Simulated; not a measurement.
# Sr_Si in Si3N4 (P6_3/m), charge 0

Wanted: the geometry of Sr_Si at charge 0 in Si3N4 (P6_3/m), and the states that it brings. We take a cell of 126 host atoms with 1 Si taken out and 1 Sr put in.

Program: an electronic-structure code. Level of theory: plane-wave PAW DFT, PBEsol; relaxation and single points of a defect supercell. Results are calculated unless marked as measured.

**1. The structure**

The cell holds 126 atoms: 53 Si, 72 N and 1 Sr. Cell: a = 13.206 Å, b = 13.206 Å, c = 8.731 Å, α = 90.0°, β = 90.0°, γ = 120.0°. It derives from Si3N4 (space group P6_3/m). Nearest the centre at fractional (0.353, 0.473, 0.583): Sr44 at 0.00 Å, N62 at 1.73 Å, N113 at 1.74 Å, N71 at 1.74 Å, N67 at 1.74 Å, Si86 at 2.91 Å, Si2 at 2.91 Å, Si56 at 3.00 Å.

The host's dielectric constants go in as inputs: (4.29, 4.29, 4.37) for the electrons alone, (8.29, 8.29, 8.25) with the ions, from a response run on this crystal (DFPT, PBEsol) at that run's own cell.

The cell's shortest repeat is 8.7 Å.

The run is spin-polarised, with the moment locked to 2 μB.

**2. Relaxing the atoms, PBEsol**

Each atom starts 0.05 Å or so off its site in a random direction: a symmetric start keeps its symmetry, and would miss off-centre moves and Jahn–Teller distortions. Forces are taken at one point at (¼, ¼, ¼). The moment is locked at 2 μB to get this spin state; other moments, where tried, are runs of their own.

Contents of q0_M2.relax/input.yaml:

```yaml
crystal:
  lattice:
    - [11.43668588, 6.60297367, 0.0]
    - [-11.43668588, 6.60297367, 0.0]
    - [0.0, 0.0, 8.73076733]
  atoms:
    - { symbol: Si, position: [0.01950046, 0.80655545, 0.25] }
    - { symbol: Si, position: [0.3528338, 0.47322211, 0.25] }
    - { symbol: Si, position: [0.68616713, 0.13988878, 0.25] }
    - { symbol: Si, position: [0.21294502, 0.01950046, 0.08333333] }
    - { symbol: Si, position: [0.54627835, 0.68616713, 0.08333333] }
    - { symbol: Si, position: [0.87961168, 0.3528338, 0.08333333] }
    - { symbol: Si, position: [0.13988878, 0.45372165, 0.08333333] }
    - { symbol: Si, position: [0.47322211, 0.12038832, 0.08333333] }
    - { symbol: Si, position: [0.80655545, 0.78705498, 0.08333333] }
    - { symbol: Si, position: [0.19344455, 0.21294502, 0.25] }
    - { symbol: Si, position: [0.52677789, 0.87961168, 0.25] }
    - { symbol: Si, position: [0.86011122, 0.54627835, 0.25] }
    - { symbol: Si, position: [0.12038832, 0.6471662, 0.25] }
    - { symbol: Si, position: [0.45372165, 0.31383287, 0.25] }
    - { symbol: Si, position: [0.78705498, 0.98049954, 0.25] }
    - { symbol: Si, position: [0.31383287, 0.86011122, 0.08333333] }
    - { symbol: Si, position: [0.6471662, 0.52677789, 0.08333333] }
    - { symbol: Si, position: [0.98049954, 0.19344455, 0.08333333] }
    - { symbol: "N", position: [0.0, 0.66666667, 0.25] }
    - { symbol: "N", position: [0.33333333, 0.33333333, 0.25] }
    - { symbol: "N", position: [0.66666667, 0.0, 0.25] }
    - { symbol: "N", position: [0.0, 0.33333333, 0.08333333] }
    - { symbol: "N", position: [0.33333333, 0.0, 0.08333333] }
    - { symbol: "N", position: [0.66666667, 0.66666667, 0.08333333] }
    - { symbol: "N", position: [0.21345843, 0.45653274, 0.25] }
    - { symbol: "N", position: [0.54679176, 0.12319941, 0.25] }
    - { symbol: "N", position: [0.8801251, 0.78986608, 0.25] }
    - { symbol: "N", position: [0.09025902, 0.8801251, 0.08333333] }
    - { symbol: "N", position: [0.42359235, 0.54679176, 0.08333333] }
    - { symbol: "N", position: [0.75692569, 0.21345843, 0.08333333] }
    - { symbol: "N", position: [0.12319941, 0.57640765, 0.08333333] }
    - { symbol: "N", position: [0.45653274, 0.24307431, 0.08333333] }
    - { symbol: "N", position: [0.78986608, 0.90974098, 0.08333333] }
    - { symbol: "N", position: [0.21013392, 0.09025902, 0.25] }
    - { symbol: "N", position: [0.54346726, 0.75692569, 0.25] }
    - { symbol: "N", position: [0.87680059, 0.42359235, 0.25] }
    - { symbol: "N", position: [0.1198749, 0.21013392, 0.08333333] }
    - { symbol: "N", position: [0.45320824, 0.87680059, 0.08333333] }
    - { symbol: "N", position: [0.78654157, 0.54346726, 0.08333333] }
    - { symbol: "N", position: [0.24307431, 0.78654157, 0.25] }
    - { symbol: "N", position: [0.57640765, 0.45320824, 0.25] }
    - { symbol: "N", position: [0.90974098, 0.1198749, 0.25] }
    - { symbol: Si, position: [0.01950046, 0.80655545, 0.58333333] }
    - { symbol: Sr, position: [0.3528338, 0.47322211, 0.58333333] }
    - { symbol: Si, position: [0.68616713, 0.13988878, 0.58333333] }
    - { symbol: Si, position: [0.21294502, 0.01950046, 0.41666667] }
    - { symbol: Si, position: [0.54627835, 0.68616713, 0.41666667] }
    - { symbol: Si, position: [0.87961168, 0.3528338, 0.41666667] }
    - { symbol: Si, position: [0.13988878, 0.45372165, 0.41666667] }
    - { symbol: Si, position: [0.47322211, 0.12038832, 0.41666667] }
    - { symbol: Si, position: [0.80655545, 0.78705498, 0.41666667] }
    - { symbol: Si, position: [0.19344455, 0.21294502, 0.58333333] }
    - { symbol: Si, position: [0.52677789, 0.87961168, 0.58333333] }
    - { symbol: Si, position: [0.86011122, 0.54627835, 0.58333333] }
    - { symbol: Si, position: [0.12038832, 0.6471662, 0.58333333] }
    - { symbol: Si, position: [0.45372165, 0.31383287, 0.58333333] }
    - { symbol: Si, position: [0.78705498, 0.98049954, 0.58333333] }
    - { symbol: Si, position: [0.31383287, 0.86011122, 0.41666667] }
    - { symbol: Si, position: [0.6471662, 0.52677789, 0.41666667] }
    - { symbol: Si, position: [0.98049954, 0.19344455, 0.41666667] }
    - { symbol: "N", position: [0.0, 0.66666667, 0.58333333] }
    - { symbol: "N", position: [0.33333333, 0.33333333, 0.58333333] }
    - { symbol: "N", position: [0.66666667, 0.0, 0.58333333] }
    - { symbol: "N", position: [0.0, 0.33333333, 0.41666667] }
    - { symbol: "N", position: [0.33333333, 0.0, 0.41666667] }
    - { symbol: "N", position: [0.66666667, 0.66666667, 0.41666667] }
    - { symbol: "N", position: [0.21345843, 0.45653274, 0.58333333] }
    - { symbol: "N", position: [0.54679176, 0.12319941, 0.58333333] }
    - { symbol: "N", position: [0.8801251, 0.78986608, 0.58333333] }
    - { symbol: "N", position: [0.09025902, 0.8801251, 0.41666667] }
    - { symbol: "N", position: [0.42359235, 0.54679176, 0.41666667] }
    - { symbol: "N", position: [0.75692569, 0.21345843, 0.41666667] }
    - { symbol: "N", position: [0.12319941, 0.57640765, 0.41666667] }
    - { symbol: "N", position: [0.45653274, 0.24307431, 0.41666667] }
    - { symbol: "N", position: [0.78986608, 0.90974098, 0.41666667] }
    - { symbol: "N", position: [0.21013392, 0.09025902, 0.58333333] }
    - { symbol: "N", position: [0.54346726, 0.75692569, 0.58333333] }
    - { symbol: "N", position: [0.87680059, 0.42359235, 0.58333333] }
    - { symbol: "N", position: [0.1198749, 0.21013392, 0.41666667] }
    - { symbol: "N", position: [0.45320824, 0.87680059, 0.41666667] }
    - { symbol: "N", position: [0.78654157, 0.54346726, 0.41666667] }
    - { symbol: "N", position: [0.24307431, 0.78654157, 0.58333333] }
    - { symbol: "N", position: [0.57640765, 0.45320824, 0.58333333] }
    - { symbol: "N", position: [0.90974098, 0.1198749, 0.58333333] }
    - { symbol: Si, position: [0.01950046, 0.80655545, 0.91666667] }
    - { symbol: Si, position: [0.3528338, 0.47322211, 0.91666667] }
    - { symbol: Si, position: [0.68616713, 0.13988878, 0.91666667] }
    - { symbol: Si, position: [0.21294502, 0.01950046, 0.75] }
    - { symbol: Si, position: [0.54627835, 0.68616713, 0.75] }
    - { symbol: Si, position: [0.87961168, 0.3528338, 0.75] }
    - { symbol: Si, position: [0.13988878, 0.45372165, 0.75] }
    - { symbol: Si, position: [0.47322211, 0.12038832, 0.75] }
    - { symbol: Si, position: [0.80655545, 0.78705498, 0.75] }
    - { symbol: Si, position: [0.19344455, 0.21294502, 0.91666667] }
    - { symbol: Si, position: [0.52677789, 0.87961168, 0.91666667] }
    - { symbol: Si, position: [0.86011122, 0.54627835, 0.91666667] }
    - { symbol: Si, position: [0.12038832, 0.6471662, 0.91666667] }
    - { symbol: Si, position: [0.45372165, 0.31383287, 0.91666667] }
    - { symbol: Si, position: [0.78705498, 0.98049954, 0.91666667] }
    - { symbol: Si, position: [0.31383287, 0.86011122, 0.75] }
    - { symbol: Si, position: [0.6471662, 0.52677789, 0.75] }
    - { symbol: Si, position: [0.98049954, 0.19344455, 0.75] }
    - { symbol: "N", position: [0.0, 0.66666667, 0.91666667] }
    - { symbol: "N", position: [0.33333333, 0.33333333, 0.91666667] }
    - { symbol: "N", position: [0.66666667, 0.0, 0.91666667] }
    - { symbol: "N", position: [0.0, 0.33333333, 0.75] }
    - { symbol: "N", position: [0.33333333, 0.0, 0.75] }
    - { symbol: "N", position: [0.66666667, 0.66666667, 0.75] }
    - { symbol: "N", position: [0.21345843, 0.45653274, 0.91666667] }
    - { symbol: "N", position: [0.54679176, 0.12319941, 0.91666667] }
    - { symbol: "N", position: [0.8801251, 0.78986608, 0.91666667] }
    - { symbol: "N", position: [0.09025902, 0.8801251, 0.75] }
    - { symbol: "N", position: [0.42359235, 0.54679176, 0.75] }
    - { symbol: "N", position: [0.75692569, 0.21345843, 0.75] }
    - { symbol: "N", position: [0.12319941, 0.57640765, 0.75] }
    - { symbol: "N", position: [0.45653274, 0.24307431, 0.75] }
    - { symbol: "N", position: [0.78986608, 0.90974098, 0.75] }
    - { symbol: "N", position: [0.21013392, 0.09025902, 0.91666667] }
    - { symbol: "N", position: [0.54346726, 0.75692569, 0.91666667] }
    - { symbol: "N", position: [0.87680059, 0.42359235, 0.91666667] }
    - { symbol: "N", position: [0.1198749, 0.21013392, 0.75] }
    - { symbol: "N", position: [0.45320824, 0.87680059, 0.75] }
    - { symbol: "N", position: [0.78654157, 0.54346726, 0.75] }
    - { symbol: "N", position: [0.24307431, 0.78654157, 0.91666667] }
    - { symbol: "N", position: [0.57640765, 0.45320824, 0.91666667] }
    - { symbol: "N", position: [0.90974098, 0.1198749, 0.91666667] }
  host:
    repeats: [1, 1, 3]
    atoms:
      - { symbol: Si, position: [0.01950046, 0.80655545, 0.75] }
      - { symbol: Si, position: [0.3528338, 0.47322211, 0.75] }
      # ... 40 more atoms of the perfect host
basis:
  ecutwfc: 420
  xc_grid: 2
hamiltonian:
  xc: pbesol
  pseudopotentials: { kind: paw, paw: { folder: soft_1 }, xc_functional: pbe }
kpoints:
  mp_grid: { grid: [1, 1, 1], shift: [0.25, 0.25, 0.25] }
magnetization:
  spin_polarized: true
  initial_magnetization: 2
  spin_locking: { lock_magnetization: hard }
scf:
  occupations: { method: fixed }
  max_iter: 100
output:
  forces: true
  charged_corrections:
    epsilon: [4.29, 4.29, 4.37]
    static_epsilon: [8.29, 8.29, 8.25]
    defect_position: [0.352834, 0.473222, 0.583333]
relax:
  f_tol: 0.02
  max_steps: 80
  random_displacement: { amplitude: 0.05, seed: 3150 }
checkpoint:
  write: "../q0_M2.relax.run"
  compress: false
  write_wavefunctions: true
  write_every: 100000
```

Started as:

```bash
> dft run input.yaml --threads 4 --pin off --max-ram 15073MiB --backend cpu --events-out ev --progress --plain --runs-dir out
```

Numbers of over 12 decimals in the logs are rounded to 6 here.

Log:

```text
[... repeated set-up lines and file paths are left out, and long positions are rounded to six places ...]
Engine: dft, aarch64-unknown-linux-gnu
Pseudopotentials: kind: paw
Pseudopotential: Si, paw, valence charge 4, recommended cutoff 420 eV (normal), soft_1/Si.paw
Pseudopotential: N, paw, valence charge 5, recommended cutoff 420 eV (normal), soft_1/N.paw
Pseudopotential: Sr, paw, valence charge 10, recommended cutoff 420 eV (normal), soft_1/Sr.paw
Functional definition: PBEsol
  exchange = pbesol_x
  correlation = pbesol_c
Crystal: 126 atoms, lattice volume = 1318.628 Å³
Basis set: ecut = 420 eV, 25805 PW (Γ), exchange–correlation on 180×180×120 points (8 copies of the dense FFT grid, shifted against one another)
Bands: 418, of which v1, the nominal top of the filled ones, is band 291 counted from 1 (290 counted from 0)
Symmetry: 1 space group operations
k-points: 1
Non-local potential: Si, projectors of the file, l = 0: 2, l = 1: 2, l = 2: 1
Non-local potential: N, projectors of the file, l = 0: 2, l = 1: 2, l = 2: 1
Non-local potential: Sr, projectors of the file, l = 0: 3, l = 1: 2, l = 2: 2
PAW form: soft (Blöchl's): semilocal exchange-correlation on the pseudo side does not see the compensation charge
PAW frozen core: Si, regenerated for the run's functional, and the local potential with it (the file was generated under x = pbe(κ = 0.804, μ = 0.219515), c = pbe(β = 0.066725))
PAW frozen core: N, regenerated for the run's functional, and the local potential with it (the file was generated under x = pbe(κ = 0.804, μ = 0.219515), c = pbe(β = 0.066725))
PAW frozen core: Sr, regenerated for the run's functional, and the local potential with it (the file was generated under x = pbe(κ = 0.804, μ = 0.219515), c = pbe(β = 0.066725))
PAW one-centre angular grid: Si, 110 points (default); XC on 64 Gauss nodes
PAW one-centre angular grid: N, 110 points (default); XC on 64 Gauss nodes
PAW one-centre angular grid: Sr, 110 points (default); XC on 64 Gauss nodes
Initial density: superposition of atomic densities (chi_scale 0.1, normalization cell, long waves kept (reshape's long-wave potential 0.41 eV rms))
Starting moments: Σ|m| = 2 μB on 126 of 126 sites
Initial wavefunctions: pseudopotential atomic-orbital guess
Functional: x = pbesol(κ = 0.804, μ = 0.123457), c = pbesol(β = 0.046)
SCF iter   1: F=—  HF=-63922.079968 eV  |F-HF|=—  |Δ(HF+E_count)|=         —  Δρ=7.58e-2 (↑7.58e-2 ↓7.48e-2)  dr2=3.69e2  dr2_m=1.36e-1  M=2.000 μB ∫|m|=2.017 μB  β_m=0.30  ethr=3.10e-3  ⟨swp⟩=7.0  Hψ=4040  notcnv=0  defer=248
preconditioner: auto → Resta (q_TF=auto, 2.381 Å⁻¹)  ε∞=3.6  [insulator: Δε(μ)=0.075 eV  Ē_g=15.312 eV  n_scr=282 (ndim 8)  ℏωp=24.6 eV  f_vac=0.008  ε∞_Penn≈3.6]
spin=Collinear: Resta preconditioning applied to the charge; magnetization (m = ρ↑ − ρ↓) channel mixes plain (no charge-response kernel on spin).
SCF iter   2: F=—  HF=-63836.413760 eV  |F-HF|=—  |Δ(HF+E_count)|=    8.57e1  Δρ=3.94e-2 (↑3.94e-2 ↓3.86e-2)  dr2=1.06e2  dr2_m=6.41e-2  M=2.000 μB ∫|m|=2.175 μB  β_m=0.45  ethr=3.10e-3  ⟨swp⟩=4.0  Hψ=1462  notcnv=0  defer=250
SCF iter   3: F=—  HF=-63812.479953 eV  |F-HF|=—  |Δ(HF+E_count)|=    2.39e1  Δρ=2.02e-2 (↑1.46e-2 ↓2.02e-2)  dr2=1.45e1  dr2_m=4.53e-1  M=2.000 μB ∫|m|=2.246 μB  β_m=0.53  ethr=3.10e-3  ⟨swp⟩=4.5  Hψ=1765  notcnv=0  defer=248
SCF iter   4: F=—  HF=-63810.111864 eV  |F-HF|=—  |Δ(HF+E_count)|=    2.37e0  Δρ=8.85e-3 (↑8.82e-3 ↓8.85e-3)  dr2=2.13e0  dr2_m=1.62e-1  M=2.000 μB ∫|m|=2.196 μB  β_m=0.65  ethr=2.49e-3  ⟨swp⟩=3.5  Hψ=1444  notcnv=0  defer=249
SCF iter   5: F=—  HF=-63809.987855 eV  |F-HF|=—  |Δ(HF+E_count)|=   1.24e-1  Δρ=3.08e-3 (↑2.34e-3 ↓3.08e-3)  dr2=4.17e-1  dr2_m=8.14e-3  M=2.000 μB ∫|m|=2.082 μB  β_m=0.64  ethr=3.66e-4  ⟨swp⟩=4.0  Hψ=1464  notcnv=0  defer=250
[...]
relax step  12: F+E_penalty+E_count = -63826.76661683 eV  Δ(F+E_penalty+E_count) = -6.194e-3 eV  max|allowed force component| = 1.244e-1 eV/Å  Δτ_max = 0.0426 Å  (13 SCF iters, accepted)
relax step  14: F+E_penalty+E_count = -63826.77323994 eV  Δ(F+E_penalty+E_count) = -6.623e-3 eV  max|allowed force component| = 3.426e-2 eV/Å  Δτ_max = 0.0252 Å  (10 SCF iters, accepted)
relax step  16: F+E_penalty+E_count = -63826.77371757 eV  Δ(F+E_penalty+E_count) = -1.978e-4 eV  max|allowed force component| = 1.398e-2 eV/Å  Δτ_max = 0.0024 Å  (8 SCF iters, accepted)
NSCF: frozen V_eff on 1 k-points
[...]
SCF converged after 8 iterations
Stability checked in part: among states of this total moment the steps that led to this state did not find it unstable. No probe was made; neither looks for a lower state of another moment (fixed_total_moment; see scf.lower_state_search)
Magnetization: 2.0000 μB (292.0000 up, 290.0000 down)
Absolute magnetization: 2.1523 μB (∫|ρ↑−ρ↓|, with the PAW one-centre terms)
Spin contamination: 0.0041 ħ² per cell (⟨S²⟩ above its minimum at these occupations)
Per-site moments (μB) at R_I (Å): [(0.000463275, 0.709005), (0.000230576, 0.680836), (9.169642590156797e-5, 0.707309), [... 123 left out ...]
Free energy (F): -63826.773718 eV
Harris-Foulkes:  -63826.773718 eV  (|F-HF|=1.11e-9)
Internal energy: -63826.773718 eV  (E = F + TS)
E sigma→0 (E₀):  -63826.773718 eV
Fermi energy:    8.110663 (↑ 8.107247, ↓ 8.110663) eV
--- Per-component energies (eV) ---
  E_band       = 468.285715
  E_kinetic    = 12174.034227
  E_local      = -18783.809230  (includes V_loc(G=0)·N_el)
  E_nonlocal   = 3896.496564
  E_hartree    = 6537.888854
  E_xc         = -7502.013911
  E_vxc        = -8252.113698  (∫ρ·V_xc dr)
  E_paw        = -37940.025164  (= ΣΔE_a)
  E_vpaw       = -1642.164692  (= ΣTr[D̂ρ^β])
  E_aug_tail   = 0.064917  (compensation charges beyond the density's cutoff)
  E_ewald      = -22213.240154
  E_core_change = 3.830180  (= ΣΔE_core)
  E_smearing   = -0.000000  (= −TS)
  E_closure    = 0.000000  (closes the sum)
  Σ components = -63826.773718   (vs F -63826.773718, Δ=0.00e0)
--- Forces (eV/Å), atoms counted from 1 ---
  atom   1  Si     0.00018056    -0.00090634     0.00134171
  atom   2  Si     0.00131385     0.00026249     0.00112662
  [... 41 atoms left out ...]
  atom  44  Sr    -0.00296712     0.00387249     0.00370116
  [... 2 atoms left out ...]
  atom  47  Si     0.00176223     0.00138632    -0.00336805
  [... 4 atoms left out ...]
  atom  52  Si    -0.00709812    -0.00565529     0.00342159
  [... 3 atoms left out ...]
  atom  56  Si     0.00214677     0.00663608     0.00201621
  [... 5 atoms left out ...]
  atom  62  N      0.00492417     0.00134038    -0.01398135
  [... 4 atoms left out ...]
  atom  67  N     -0.00153228    -0.00046232    -0.00061382
  [... 3 atoms left out ...]
  atom  71  N      0.00039891    -0.00290443     0.00529404
  [... 14 atoms left out ...]
  atom  86  Si    -0.00054236    -0.00573931     0.00306618
  [... 26 atoms left out ...]
  atom 113  N      0.00156665     0.00713870     0.00040121
  [... 13 atoms left out ...]
  max |Σ_I F_I| component: 4.97e-5 eV/Å
--- Band table (eV) ---
  k-point 0 ↑: bands = ["-23.4618", "-9.8406", "-9.6952", "-9.5380", [... 410 left out ...] "17.2508", "17.2853", "17.3148", "17.3321"]
  k-point 0 ↓: bands = ["-23.4190", "-9.8113", "-9.6764", "-9.5119", [... 410 left out ...] "17.2612", "17.2946", "17.3257", "17.3437"]
--- Relaxed structure (16 steps of the walk, 13 accepted, 0 SCFs on fresh bases) ---
  F+E_penalty+E_count = -63826.77371757 eV   max|allowed force component| = 1.398e-2 eV/Å
  atoms:
    - { symbol: Si, position: [0.017896, 0.804928, 0.246622] }
    - { symbol: Si, position: [0.355390, 0.481086, 0.245840] }
    [... 41 atoms left out ...]
    - { symbol: Sr, position: [0.351829, 0.442076, 0.579433] }
    [... 2 atoms left out ...]
    - { symbol: Si, position: [0.554111, 0.695533, 0.411403] }
    [... 4 atoms left out ...]
    - { symbol: Si, position: [0.177084, 0.187905, 0.583621] }
    [... 3 atoms left out ...]
    - { symbol: Si, position: [0.466187, 0.301561, 0.584011] }
    [... 5 atoms left out ...]
    - { symbol: N, position: [0.322796, 0.261431, 0.587954] }
    [... 4 atoms left out ...]
    - { symbol: N, position: [0.189573, 0.456647, 0.582644] }
    [... 3 atoms left out ...]
    - { symbol: N, position: [0.438124, 0.564860, 0.386831] }
    [... 14 atoms left out ...]
    - { symbol: Si, position: [0.355416, 0.480559, 0.917976] }
    [... 26 atoms left out ...]
    - { symbol: N, position: [0.437815, 0.562980, 0.775770] }
    [... 13 atoms left out ...]
```

It took 23 min on 4 threads of Arm Neoverse V1, shared host; peak memory 5.6 GiB; 1.5 h of CPU time.

The steps of the relaxation:

```csv
step,energy less that of the first step (eV),largest force component (eV/Å)
1,0.0000,14.0194
2,-10.7718,7.6624
3,-15.5926,2.4463
4,-16.6351,0.5750
5,-16.6188,0.5943
6,-16.7383,0.1638
7,-16.7516,0.2708
8,-16.7636,0.1025
9,-16.7741,0.1561
10,-16.7917,0.1230
11,-16.7899,0.1674
12,-16.7979,0.1244
13,-16.7962,0.1743
14,-16.8045,0.0343
15,-16.8048,0.0315
16,-16.8050,0.0140
```

Relaxation steps 5, 11, 13 were tried and not accepted.

The atoms that moved most (Å, from the sites as typed, ahead of the random displacement, the mean shift of all atoms taken out):

```csv
atom,dx,dy,dz,length
N62,0.698,-0.549,0.044,0.889
Sr44,0.341,-0.217,-0.030,0.405
N76,0.022,-0.376,-0.004,0.376
N71,-0.045,0.210,-0.257,0.335
N67,-0.279,-0.162,-0.002,0.322
N113,-0.027,0.196,0.229,0.302
Si52,0.095,-0.278,0.006,0.294
Si56,0.279,-0.004,0.010,0.279
```

The largest force component ends at 0.0140 eV/Å, within the tolerance of 0.02 eV/Å. The energy fell by 16.80 eV, counted from the randomly displaced start.

Neighbours of Sr44 at the end:

```csv
atom,distance (Å)
N71,2.215
N62,2.220
N113,2.228
N67,2.245
N83,2.805
Si56,2.920
Si2,2.954
Si52,2.974
Si86,2.995
```

[end of part 1 of 2]

[Logs are printed without paths, hosts, clocks, repeated set-up lines and the standing remarks that a program may print on its own settings, such as how far it seeks lower states.]

[Hosts, paths, dates, database ids (printed as entryN), source tags and the programs' standing remarks are cut or masked in the printed files.]

[A defect's name tells the site on which it was built; relaxed atoms can leave that site.]

[For some hosts the program warned that the k-mesh of the response run may be too coarse for force constants and the static dielectric constant; such warnings are not shown here.]
